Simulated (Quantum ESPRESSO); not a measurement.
# Zn2SeS: band edges against volume

How do the gap and the masses of Zn2SeS follow its volume? The cell was relaxed beforehand at this level; its volume lies 2.0 % under that of the starting entry.

Calculated with Quantum ESPRESSO 7.5; DFT PBEsol, scalar-relativistic, plane waves, GBRV ultrasoft pseudopotentials.

### Step 1. The structure

Symmetry: R3m, No. 160, trigonal system. The conventional cell has a = 3.881 Å, b = 3.881 Å, c = 19.029 Å, α = 90.00°, β = 90.00°, γ = 120.00°. Zn has 1 S at 2.31 Å and 3 Se at 2.41 Å nearest. Nearest to Zn lie 3 S at 2.35 Å and 1 Se at 2.44 Å. Se has 4 Zn at 2.41 to 2.44 Å nearest. S has 4 Zn at 2.31 to 2.35 Å nearest. Farther neighbours and most contacts between anions are not listed.

As a file:

```cif
data_structure
_symmetry_space_group_name_H-M 'P 1'
_symmetry_Int_Tables_number 1
_cell_length_a 6.7271
_cell_length_b 6.7271
_cell_length_c 6.7271
_cell_angle_alpha 33.536
_cell_angle_beta 33.536
_cell_angle_gamma 33.536
_cell_volume 82.76
loop_
_atom_site_label
_atom_site_type_symbol
_atom_site_fract_x
_atom_site_fract_y
_atom_site_fract_z
_atom_site_occupancy
Zn1 Zn 0.00393 0.00393 0.00393 1
Zn2 Zn 0.49622 0.49622 0.49622 1
Se3 Se 0.62433 0.62433 0.62433 1
S4 S 0.12552 0.12552 0.12552 1
```

### Step 2. Ground state

The ground state of the cell from which the strained cells are made.

scf.in reads:

```
&CONTROL
  calculation = 'scf'
  prefix      = 'x'
  outdir      = './tmp'
  pseudo_dir  = './pseudo'
  tprnfor     = .true.
  tstress     = .true.
/
&SYSTEM
  ibrav       = 0
  nat         = 4
  ntyp        = 3
  ecutwfc     = 45.0
  ecutrho     = 270.0
  occupations = 'fixed'
  nbnd        = 28
/
&ELECTRONS
  conv_thr         = 1.0d-12
  mixing_beta      = 0.7
  electron_maxstep = 100
/
ATOMIC_SPECIES
 Zn     65.3800  Zn.upf
 Se     78.9710  Se.upf
 S      32.0600  S.upf
CELL_PARAMETERS angstrom
     1.940712339    1.120470791    6.342842190
    -1.940712339    1.120470791    6.342842190
     0.000000000   -2.240941582    6.342842190
ATOMIC_POSITIONS crystal
 Zn     0.003929241   0.003929241   0.003929241
 Zn     0.496223298   0.496223298   0.496223298
 Se     0.624329737   0.624329737   0.624329737
 S      0.125516724   0.125516724   0.125516724
K_POINTS automatic
 6 6 6 0 0 0
```

Command:

```sh
> OMP_NUM_THREADS=1 mpirun -n 4 pw.x -nk 4 -in scf.in > scf.out
```

Output:

```text
Program PWSCF v.7.5

     This program is part of the open-source Quantum ESPRESSO suite
     for quantum simulation of materials; please cite
         "P. Giannozzi et al., J. Phys.:Condens. Matter 21 395502 (2009);
         "P. Giannozzi et al., J. Phys.:Condens. Matter 29 465901 (2017);
         "P. Giannozzi et al., J. Chem. Phys. 152 154105 (2020);
     in publications or presentations arising from this work. More details at

     Message from routine setup:
[...]
Total force =     0.000060     Total SCF correction =     0.000003

     Computing stress (Cartesian axis) and pressure

          total   stress  (Ry/bohr**3)                   (kbar)     P=        0.29
   0.00000198   0.00000000  -0.00000000            0.29        0.00       -0.00
  -0.00000000   0.00000198  -0.00000000           -0.00        0.29       -0.00
  -0.00000000   0.00000000   0.00000201           -0.00        0.00        0.30

     Writing all to output data dir ./tmp/x.save/ :
     XML data file, charge density, pseudopotentials, collected wavefunctions

   JOB DONE.
[key lines of the parts left out:]
!    total energy              =    -990.01084034 Ry
convergence has been achieved in  14 iterations
```

It took 59 s on 4 MPI ranks of Arm Neoverse V1, shared host; peak memory 0.15 GiB; 3.9 min of CPU time.

This step gave:

```yaml
free_energy: -13469.7837 eV
energy_per_atom: -3367.4459 eV
volume_per_atom: 20.69 Å³
pressure: 0.02933 GPa
gap_on_the_ground_state_mesh: 1.426 eV
```

At this level the gap is 1.43 eV on the k-mesh of the self-consistent run, which can miss the band edges.

### Step 3. Cell, V/V0 = 1

Only what the input leaves free is relaxed, among it some of the cell's degrees of freedom.

The unstrained member of the series.

relax.in reads:

```
&CONTROL
  calculation   = 'vc-relax'
  prefix        = 'x'
  outdir        = './tmp'
  pseudo_dir    = './pseudo'
  tprnfor       = .true.
  tstress       = .true.
  forc_conv_thr = 1.5d-04
  etot_conv_thr = 1.0d-06
  nstep         = 40
/
&SYSTEM
  ibrav       = 0
  nat         = 4
  ntyp        = 3
  ecutwfc     = 45.0
  ecutrho     = 270.0
  occupations = 'smearing'
  smearing    = 'gaussian'
  degauss     = 0.001
/
&ELECTRONS
  conv_thr         = 1.0d-10
  mixing_beta      = 0.7
  electron_maxstep = 100
/
&IONS
/
&CELL
  press_conv_thr = 0.1
  cell_dofree    = 'shape'
/
ATOMIC_SPECIES
 Zn     65.3800  Zn.upf
 Se     78.9710  Se.upf
 S      32.0600  S.upf
CELL_PARAMETERS angstrom
     1.940712339    1.120470791    6.342842190
    -1.940712339    1.120470791    6.342842190
     0.000000000   -2.240941582    6.342842190
ATOMIC_POSITIONS crystal
 Zn     0.003929241   0.003929241   0.003929241
 Zn     0.496223298   0.496223298   0.496223298
 Se     0.624329737   0.624329737   0.624329737
 S      0.125516724   0.125516724   0.125516724
K_POINTS automatic
 6 6 6 0 0 0
```

Command:

```sh
> OMP_NUM_THREADS=1 mpirun -n 4 pw.x -nk 4 -in relax.in > relax.out
```

Output:

```text
[banner, memory and clock lines left out]
Program PWSCF v.7.5

     Message from routine setup:
     using ibrav=0 with symmetry is DISCOURAGED, use correct ibrav instead

     G-vector sticks info

     bravais-lattice index     =            0
     lattice parameter (alat)  =      12.7123  a.u.
     unit-cell volume          =     558.4618 (a.u.)^3
     number of atoms/cell      =            4
     number of atomic types    =            3
[...]
SCF correction compared to forces is large: reduce conv_thr to get better values

     Computing stress (Cartesian axis) and pressure

          total   stress  (Ry/bohr**3)                   (kbar)     P=        0.26
   0.00000178   0.00000000  -0.00000000            0.26        0.00       -0.00
  -0.00000000   0.00000178   0.00000000           -0.00        0.26        0.00
   0.00000000   0.00000000   0.00000181            0.00        0.00        0.27

     XML data file, charge density, pseudopotentials, collected wavefunctions
[key lines of the parts left out:]
!    total energy              =    -990.01084047 Ry
the Fermi energy is     7.4185 ev
convergence has been achieved in  11 iterations
```

Elapsed: 1.7 min, on 4 MPI ranks; peak memory 0.16 GiB; 6.8 min of CPU time.

Little changed from the start: no atom moved by 0.005 Å and no cell edge by 0.1 %.

The pressure is 0.03 GPa.

### Step 4. Band edges, V/V0 = 1

Central differences along 13 directions give the curvature at each extremum. Two step lengths are used, which the caption names.

bands.in reads:

```
&CONTROL
  verbosity = 'high'
  calculation   = 'bands'
  prefix        = 'x'
  outdir        = './tmp'
  pseudo_dir    = './pseudo'
/
&SYSTEM
  nbnd = 36
  ibrav       = 0
  nat         = 4
  ntyp        = 3
  ecutwfc     = 45.0
  ecutrho     = 270.0
  occupations = 'smearing'
  smearing    = 'gaussian'
  degauss     = 0.001
/
&ELECTRONS
  diago_full_acc = .true.
  diago_thr_init = 1.0d-9
  conv_thr         = 1.0d-10
  mixing_beta      = 0.7
  electron_maxstep = 100
/
ATOMIC_SPECIES
 Zn     65.3800  Zn.upf
 Se     78.9710  Se.upf
 S      32.0600  S.upf
CELL_PARAMETERS angstrom
     1.940712339    1.120470791    6.342842190
    -1.940712339    1.120470791    6.342842190
     0.000000000   -2.240941582    6.342842190
ATOMIC_POSITIONS crystal
 Zn     0.003929241   0.003929241   0.003929241
 Zn     0.496223298   0.496223298   0.496223298
 Se     0.624329737   0.624329737   0.624329737
 S      0.125516724   0.125516724   0.125516724
K_POINTS crystal
 106
   0.000000000  0.000000000  0.000000000 1
   0.002470992 -0.002470992  0.000000000 1
   0.001426628  0.001426628 -0.002853255 1
   0.008075958  0.008075958  0.008075958 1
   0.002756033 -0.000738477 -0.002017556 1
   0.000738477 -0.002756033  0.002017556 1
   0.007457819  0.003963309  0.005710564 1
  -0.003963309 -0.007457819 -0.005710564 1
      [... 98 more points cut here ...]
```

Command:

```sh
> OMP_NUM_THREADS=1 mpirun -n 4 pw.x -nk 4 -in bands.in > bands.out
```

Output:

```text
[banner, memory and clock lines left out]
Program PWSCF v.7.5

     Atomic positions and unit cell read from directory:
     ./tmp/x.save/

     Message from routine setup:
     using ibrav=0 with symmetry is DISCOURAGED, use correct ibrav instead

     G-vector sticks info

     bravais-lattice index     =            0
     lattice parameter (alat)  =      12.7123  a.u.
     unit-cell volume          =     558.4618 (a.u.)^3
     number of atoms/cell      =            4
     number of atomic types    =            3
     number of electrons       =        52.00
[...]
13.3675  15.4068  17.4853  18.2005

          k = 0.0000-0.0000 0.0086 (  2830 PWs)   bands (ev):

  -118.1117-117.9762 -72.4471 -72.4379 -72.4379 -72.3063 -72.3063 -72.2996
[...]
13.3671  15.4057  17.4853  18.2015

     [... levels at further points cut ...]
          k = 0.0185-0.0185-0.0185 (  2853 PWs)   bands (ev):

  -118.1117-117.9762 -72.4471 -72.4380 -72.4379 -72.3063 -72.3063 -72.2996
[...]
0.6247   0.7379   0.7384   0.8472   1.2923   5.7043   5.7141   6.7290
     6.9287   6.9439   8.4008   9.7162  12.7191  12.7313  12.7994  13.3586
    13.3724  15.4099  17.5001  18.1778

     XML data file, pseudopotentials, collected wavefunctions
```

Elapsed: 83 s, on 4 MPI ranks; peak memory 0.11 GiB; 5.5 min of CPU time.

Principal masses from central differences at 0.008 and 0.03 1/Å; none where several bands meet, where no mass tensor could be fitted or where the gap at the point is too small for a parabola; 0.04 and 0.08 1/Å away from Γ, extrapolated to zero step, since the plane-wave count jumps with k. Band extrema:

```csv
band,point,k1,k2,k3,valleys in the zone,degeneracy,E - E_VBM (eV),direct gap there (eV),m1 (m_e),m2 (m_e),m3 (m_e),DOS mass of one valley (m_e),conductivity mass (m_e),non-parabolicity (1/eV)
conduction,Γ,0,0,0,1,1,1.427,1.427,0.129,0.129,0.133,0.13,0.13,-
valence,Γ,0,0,0,1,2,0,1.427,-,-,-,-,-,-
```

The gap is 1.427 eV.

### Step 5. Cell, V/V0 = 0.98

The volume is imposed; shape and ions relax where symmetry leaves them free.

The cell differs from the one that the last finished run ended in (a 6.727 → 6.682 Å, b 6.727 → 6.682 Å, c 6.727 → 6.682 Å).

Edit relax.in of step 3 so:

```diff
@@ -37,5 +37,5 @@
 CELL_PARAMETERS angstrom
-     1.940712339    1.120470791    6.342842190
-    -1.940712339    1.120470791    6.342842190
-     0.000000000   -2.240941582    6.342842190
+     1.927687031    1.112950627    6.300271497
+    -1.927687031    1.112950627    6.300271497
+     0.000000000   -2.225901253    6.300271497
 ATOMIC_POSITIONS crystal
```

Command:

```sh
> OMP_NUM_THREADS=1 mpirun -n 4 pw.x -nk 4 -in relax.in > relax.out
```

Output:

```text
[banner, memory and clock lines left out]
Program PWSCF v.7.5

     Message from routine setup:
     using ibrav=0 with symmetry is DISCOURAGED, use correct ibrav instead

     G-vector sticks info

     bravais-lattice index     =            0
     lattice parameter (alat)  =      12.6270  a.u.
     unit-cell volume          =     547.2926 (a.u.)^3
     number of atoms/cell      =            4
     number of atomic types    =            3
[...]
atom    4 type  3   force =    -0.00000000   -0.00000000   -0.00005532

     Total force =     0.000132     Total SCF correction =     0.000000

     Computing stress (Cartesian axis) and pressure

          total   stress  (Ry/bohr**3)                   (kbar)     P=       15.53
[...]
0.00000000   0.00010558  -0.00000000            0.00       15.53       -0.00
  -0.00000000  -0.00000000   0.00010557           -0.00       -0.00       15.53

     XML data file, charge density, pseudopotentials, collected wavefunctions
[key lines of the parts left out:]
!    total energy              =    -990.01002314 Ry
the Fermi energy is     7.7444 ev
convergence has been achieved in  13 iterations
```

Run time: 3.8 min. Hardware: 4 MPI ranks; peak memory 0.16 GiB; 15 min of CPU time.

Little changed from the start: no atom moved by 0.005 Å and no cell edge by 0.1 %.

The pressure is 1.55 GPa.

### Step 6. Band edges, V/V0 = 0.98

bands.in reads:

```
&CONTROL
  verbosity = 'high'
  calculation   = 'bands'
  prefix        = 'x'
  outdir        = './tmp'
  pseudo_dir    = './pseudo'
/
&SYSTEM
  nbnd = 36
  ibrav       = 0
  nat         = 4
  ntyp        = 3
  ecutwfc     = 45.0
  ecutrho     = 270.0
  occupations = 'smearing'
  smearing    = 'gaussian'
  degauss     = 0.001
/
&ELECTRONS
  diago_full_acc = .true.
  diago_thr_init = 1.0d-9
  conv_thr         = 1.0d-10
  mixing_beta      = 0.7
  electron_maxstep = 100
/
ATOMIC_SPECIES
 Zn     65.3800  Zn.upf
 Se     78.9710  Se.upf
 S      32.0600  S.upf
CELL_PARAMETERS angstrom
     1.927587375    1.112893090    6.300922963
    -1.927587375    1.112893090    6.300922963
     0.000000000   -2.225786180    6.300922963
ATOMIC_POSITIONS crystal
 Zn     0.003997179   0.003997179   0.003997179
 Zn     0.496153724   0.496153724   0.496153724
 Se     0.624237538   0.624237538   0.624237538
 S      0.125610560   0.125610560   0.125610560
K_POINTS crystal
 106
   0.000000000  0.000000000  0.000000000 1
   0.002454280 -0.002454280  0.000000000 1
   0.001416979  0.001416979 -0.002833959 1
   0.008022584  0.008022584  0.008022584 1
   0.002737394 -0.000733483 -0.002003912 1
   0.000733483 -0.002737394  0.002003912 1
   0.007408262  0.003937385  0.005672824 1
  -0.003937385 -0.007408262 -0.005672824 1
      [... 98 more points cut here ...]
```

Command:

```sh
> OMP_NUM_THREADS=1 mpirun -n 4 pw.x -nk 4 -in bands.in > bands.out
```

Output:

```text
[banner, memory and clock lines left out]
Program PWSCF v.7.5

     Atomic positions and unit cell read from directory:
     ./tmp/x.save/
     Atomic positions from file used, from input discarded

     Message from routine setup:
     using ibrav=0 with symmetry is DISCOURAGED, use correct ibrav instead

     G-vector sticks info

     bravais-lattice index     =            0
     lattice parameter (alat)  =      12.6270  a.u.
     unit-cell volume          =     547.2926 (a.u.)^3
     number of atoms/cell      =            4
     number of atomic types    =            3
[...]
13.6477  15.7517  17.8621  18.5793

          k = 0.0000 0.0000 0.0085 (  2815 PWs)   bands (ev):

  -117.8856-117.7467 -72.2206 -72.2116 -72.2116 -72.0765 -72.0765 -72.0703
[...]
13.6473  15.7505  17.8621  18.5858

     [... levels at further points cut ...]
          k = 0.0184-0.0184-0.0184 (  2812 PWs)   bands (ev):

  -117.8856-117.7467 -72.2206 -72.2116 -72.2116 -72.0765 -72.0765 -72.0702
[...]
0.8478   0.9633   0.9639   1.0757   1.4422   5.9573   5.9672   7.0131
     7.2187   7.2334   8.7645  10.0440  12.9865  12.9986  13.0726  13.6388
    13.6527  15.7554  17.8767  18.5338

     XML data file, pseudopotentials, collected wavefunctions
```

Wall time 90 s (4 MPI ranks); peak memory 0.16 GiB.

Principal masses from central differences at 0.008 and 0.03 1/Å; none where several bands meet, where no mass tensor could be fitted or where the gap at the point is too small for a parabola; 0.04 and 0.08 1/Å away from Γ, extrapolated to zero step, since the plane-wave count jumps with k. Band extrema:

| band | point | k1 | k2 | k3 | valleys in the zone | degeneracy | E - E_VBM (eV) | direct gap there (eV) | m1 (m_e) | m2 (m_e) | m3 (m_e) | DOS mass of one valley (m_e) | conductivity mass (m_e) | non-parabolicity (1/eV) |
| --- | --- | --- | --- | --- | --- | --- | --- | --- | --- | --- | --- | --- | --- | --- |
| conduction | Γ | 0 | 0 | 0 | 1 | 1 | 1.502 | 1.502 | 0.134 | 0.134 | 0.138 | 0.135 | 0.135 | - |
| valence | Γ | 0 | 0 | 0 | 1 | 2 | 0 | 1.502 | - | - | - | - | - | - |

The gap is 1.502 eV, +75 meV against the first member of the series.

### Step 7. Cell, V/V0 = 1.02

The cell differs from the one that the last finished run ended in (a 6.682 → 6.772 Å, b 6.682 → 6.772 Å, c 6.682 → 6.772 Å).

Edit relax.in of step 5 so:

```diff
@@ -37,5 +37,5 @@
 CELL_PARAMETERS angstrom
-     1.927687031    1.112950627    6.300271497
-    -1.927687031    1.112950627    6.300271497
-     0.000000000   -2.225901253    6.300271497
+     1.953565113    1.127891344    6.384848992
+    -1.953565113    1.127891344    6.384848992
+     0.000000000   -2.255782688    6.384848992
 ATOMIC_POSITIONS crystal
```

Command:

```sh
> OMP_NUM_THREADS=1 mpirun -n 4 pw.x -nk 4 -in relax.in > relax.out
```

Output:

```text
[banner, memory and clock lines left out]
Program PWSCF v.7.5

     Message from routine setup:
     using ibrav=0 with symmetry is DISCOURAGED, use correct ibrav instead

     G-vector sticks info

     bravais-lattice index     =            0
     lattice parameter (alat)  =      12.7965  a.u.
     unit-cell volume          =     569.6310 (a.u.)^3
     number of atoms/cell      =            4
     number of atomic types    =            3
[...]
atom    4 type  3   force =     0.00000000    0.00000000    0.00002234

     Total force =     0.000161     Total SCF correction =     0.000001

     Computing stress (Cartesian axis) and pressure

          total   stress  (Ry/bohr**3)                   (kbar)     P=      -13.42
[...]
-0.00000000  -0.00009125  -0.00000000           -0.00      -13.42       -0.00
   0.00000000   0.00000000  -0.00009126            0.00        0.00      -13.42

     XML data file, charge density, pseudopotentials, collected wavefunctions
[key lines of the parts left out:]
!    total energy              =    -990.01057640 Ry
the Fermi energy is     7.1051 ev
convergence has been achieved in  13 iterations
```

Run time: 3.3 min. Hardware: 4 MPI ranks; peak memory 0.16 GiB; 13 min of CPU time.

Little changed from the start: no atom moved by 0.005 Å and no cell edge by 0.1 %.

The pressure is -1.34 GPa.

### Step 8. Band edges, V/V0 = 1.02

bands.in reads:

```
&CONTROL
  verbosity = 'high'
  calculation   = 'bands'
  prefix        = 'x'
  outdir        = './tmp'
  pseudo_dir    = './pseudo'
/
&SYSTEM
  nbnd = 36
  ibrav       = 0
  nat         = 4
  ntyp        = 3
  ecutwfc     = 45.0
  ecutrho     = 270.0
  occupations = 'smearing'
  smearing    = 'gaussian'
  degauss     = 0.001
/
&ELECTRONS
  diago_full_acc = .true.
  diago_thr_init = 1.0d-9
  conv_thr         = 1.0d-10
  mixing_beta      = 0.7
  electron_maxstep = 100
/
ATOMIC_SPECIES
 Zn     65.3800  Zn.upf
 Se     78.9710  Se.upf
 S      32.0600  S.upf
CELL_PARAMETERS angstrom
     1.953637929    1.127933384    6.384373050
    -1.953637929    1.127933384    6.384373050
     0.000000000   -2.255866768    6.384373050
ATOMIC_POSITIONS crystal
 Zn     0.003883728   0.003883728   0.003883728
 Zn     0.496272583   0.496272583   0.496272583
 Se     0.624418362   0.624418362   0.624418362
 S      0.125424327   0.125424327   0.125424327
K_POINTS crystal
 106
   0.000000000  0.000000000  0.000000000 1
   0.002487449 -0.002487449  0.000000000 1
   0.001436129  0.001436129 -0.002872259 1
   0.008128836  0.008128836  0.008128836 1
   0.002774389 -0.000743395 -0.002030994 1
   0.000743395 -0.002774389  0.002030994 1
   0.007506847  0.003989063  0.005747955 1
  -0.003989063 -0.007506847 -0.005747955 1
      [... 98 more points cut here ...]
```

Command:

```sh
> OMP_NUM_THREADS=1 mpirun -n 4 pw.x -nk 4 -in bands.in > bands.out
```

Output:

```text
[banner, memory and clock lines left out]
Program PWSCF v.7.5

     Atomic positions and unit cell read from directory:
     ./tmp/x.save/
     Atomic positions from file used, from input discarded

     Message from routine setup:
     using ibrav=0 with symmetry is DISCOURAGED, use correct ibrav instead

     G-vector sticks info

     bravais-lattice index     =            0
     lattice parameter (alat)  =      12.7965  a.u.
     unit-cell volume          =     569.6310 (a.u.)^3
     number of atoms/cell      =            4
     number of atomic types    =            3
[...]
13.0982  15.0720  17.1223  17.8344

          k =-0.0000-0.0000 0.0086 (  2917 PWs)   bands (ev):

  -118.3319-118.1977 -72.6677 -72.6584 -72.6584 -72.5281 -72.5281 -72.5210
[...]
13.0978  15.0709  17.1223  17.8343

     [... levels at further points cut ...]
          k = 0.0187-0.0187-0.0187 (  2921 PWs)   bands (ev):

  -118.3319-118.1977 -72.6677 -72.6584 -72.6584 -72.5281 -72.5281 -72.5210
[...]
0.4076   0.5201   0.5205   0.6249   1.1494   5.4613   5.4711   6.4566
     6.6514   6.6671   8.0509   9.4017  12.4609  12.4732  12.5362  13.0893
    13.1030  15.0744  17.1372  17.8218

     XML data file, pseudopotentials, collected wavefunctions
```

It took 78 s on 4 MPI ranks; peak memory 0.16 GiB.

Principal masses from central differences at 0.008 and 0.03 1/Å; none where several bands meet, where no mass tensor could be fitted or where the gap at the point is too small for a parabola; 0.04 and 0.08 1/Å away from Γ, extrapolated to zero step, since the plane-wave count jumps with k. Band extrema:

```csv
band,point,k1,k2,k3,valleys in the zone,degeneracy,E - E_VBM (eV),direct gap there (eV),m1 (m_e),m2 (m_e),m3 (m_e),DOS mass of one valley (m_e),conductivity mass (m_e),non-parabolicity (1/eV)
conduction,Γ,0,0,0,1,1,1.353,1.353,0.124,0.124,0.128,0.126,0.126,-
valence,Γ,0,0,0,1,2,0,1.353,-,-,-,-,-,-
```

The gap is 1.353 eV, -74 meV against the first member of the series.

(Part 1 of 3 ends here.)

[Launcher and loader lines and one remark on files are left out of these logs.]

[Logs are printed without paths, hosts, clocks, repeated set-up lines and the standing remarks that a program may print on its own settings, such as how far it seeks lower states.]

[Hosts, paths, dates, database ids (printed as entryN), source tags and the programs' standing remarks are cut or masked in the printed files.]
